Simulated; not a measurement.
Consider CdSe (Cadmoselite, P6_3mc), space group P6_3mc.

It takes space group P6_3mc (No. 186, hexagonal). The conventional cell has a = 4.248 Å, b = 4.248 Å, c = 6.941 Å, α = 90.00°, β = 90.00°, γ = 120.00°. Nearest to Cd lie 4 Se at 2.60 to 2.61 Å. Nearest to Se lie 4 Cd at 2.60 to 2.61 Å. Farther neighbours and most contacts between anions are not listed.

```
Cd Se
1.0
     4.24769    0.00000    0.00000
    -2.12384    3.67861    0.00000
     0.00000    0.00000    6.94104
Cd Se
2 2
Direct
  0.33333 0.66667 0.00481
  0.66667 0.33333 0.50481
  0.33333 0.66667 0.38019
  0.66667 0.33333 0.88019
```

Method: DFT LDA, scalar-relativistic, plane waves, PAW; PAW set soft_1. Run with cutoff 420 eV, 9×9×6 k-mesh, fixed occupations, PAW set soft 1. With the field response the log warns that the k mesh is coarse for the force constants too, so the frequencies may not be converged. The PAW files were made for PBE and serve the other functionals too.

The database entry behind the starting cell differs from later determinations by our own check (inner coordinate of an old entry), so it need not match the best structure at ambient conditions.

Question: What does the calculation give for the Born charge (rows field, columns displacement)?

Neutrality makes the Born charges add up to zero. The most electronegative element, Se, alone carries negative charge. Symmetry leaves 2 kinds of site among the 4 atoms, and equivalent atoms share their principal values. Mean Born charge (rows field, columns displacement): Cd1 2.15, Se3 -2.15 e.

Born charge (rows field, columns displacement) (e), principal values of the symmetric part by kind of site:

```csv
atom,atoms with these values,low,middle,high,mean
Cd1,2,2.11,2.11,2.24,2.15
Se3,2,-2.24,-2.11,-2.11,-2.15
```

In full for Se3:

```
-2.11  0.00  0.00
 0.00 -2.11  0.00
 0.00  0.00 -2.24
```

The run (DFPT phonons and Raman tensors, LDA, CdSe, 4 atoms, k-mesh 9×9×6, cutoff 420 eV) took 37 min on 8 threads of Intel Xeon at 2.70GHz, shared host.

[Logs are printed without paths, hosts, clocks, repeated set-up lines and the standing remarks that a program may print on its own settings, such as how far it seeks lower states.]

[Hosts, paths, dates, database ids (printed as entryN), source tags and the programs' standing remarks are cut or masked in the printed files.]
